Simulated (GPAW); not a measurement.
Tellurium (P3_121, 3 atoms a cell), treated twice.

The database entry behind the starting cell differs from later determinations by our own check (inner coordinate of an old entry), so it need not match the best structure at ambient conditions.

The structure is trigonal, space group P3_121 (No. 152). The conventional cell has a = 4.454 Å, b = 4.454 Å, c = 5.924 Å, α = 90.00°, β = 90.00°, γ = 120.00°. Nearest to Te lie 2 Te at 2.86 Å.

```
Te
1.0
     4.45400    0.00000    0.00000
    -2.22700    3.85728    0.00000
     0.00000    0.00000    5.92400
Te
3
Direct
  0.26900 0.00000 0.33333
  0.00000 0.26900 0.66667
  0.73100 0.73100 0.00000
```

The cell and positions come from the Crystallography Open Database and are kept as given unless a step says otherwise. Spin-orbit coupling is left out unless a run names it.

The first (GPAW, G0W0 on PBE, PAW, 3×3×4 mesh, 121 bands, screening to 65 eV, Godby-Needs plasmon pole) moved the gap on the mesh from 0.17 eV to 0.38 eV.

Q: What gap does the second give (GPAW, G0W0 on PBE, PAW, 3×3×4 mesh, 121 bands, screening to 65 eV, multipole)?

0.39 eV, that is +0.01 eV from the first. These two treatments agree here; that need not hold for other pole counts or grids.

These stock PAW sets were not made for GW; the filled d or f shell of Te lies in the frozen core, which bears on start and correction.

In the G0W0 run levels were corrected at 2 k points alone, so a gap called «on the mesh» is the least over those, and an edge elsewhere would be missed.

Wall times in the study that this comes from, which may hold more runs than are used here (GPAW, PBE, Te, 3 atoms, k-mesh 3×3×4, cutoff 450 eV), all on 4 MPI ranks of Intel Xeon 6975P-C (Granite Rapids), shared host:

| run | bands | screening cutoff | frequencies | wall time |
| --- | --- | --- | --- | --- |
| states at fixed density | 131 | – | – | 22 s |
| G0W0 | 121 | 65 eV | plasmon pole | 26 s |
| G0W0 | 121 | 65 eV | – | 36 s |

Each time is that of one step. Some steps read the files of earlier runs, which need not all be listed here.

[Paths, hosts, dates, memory and timing lines, banners, echoed tables and standing remarks are left out of the program output.]

[Logs are printed without paths, hosts, clocks, repeated set-up lines and the standing remarks that a program may print on its own settings, such as how far it seeks lower states.]

[Runs of the session that timed out or met a known fault of the program may be left out.]

[Hosts, paths, dates, database ids (printed as entryN), source tags and the programs' standing remarks are cut or masked in the printed files.]
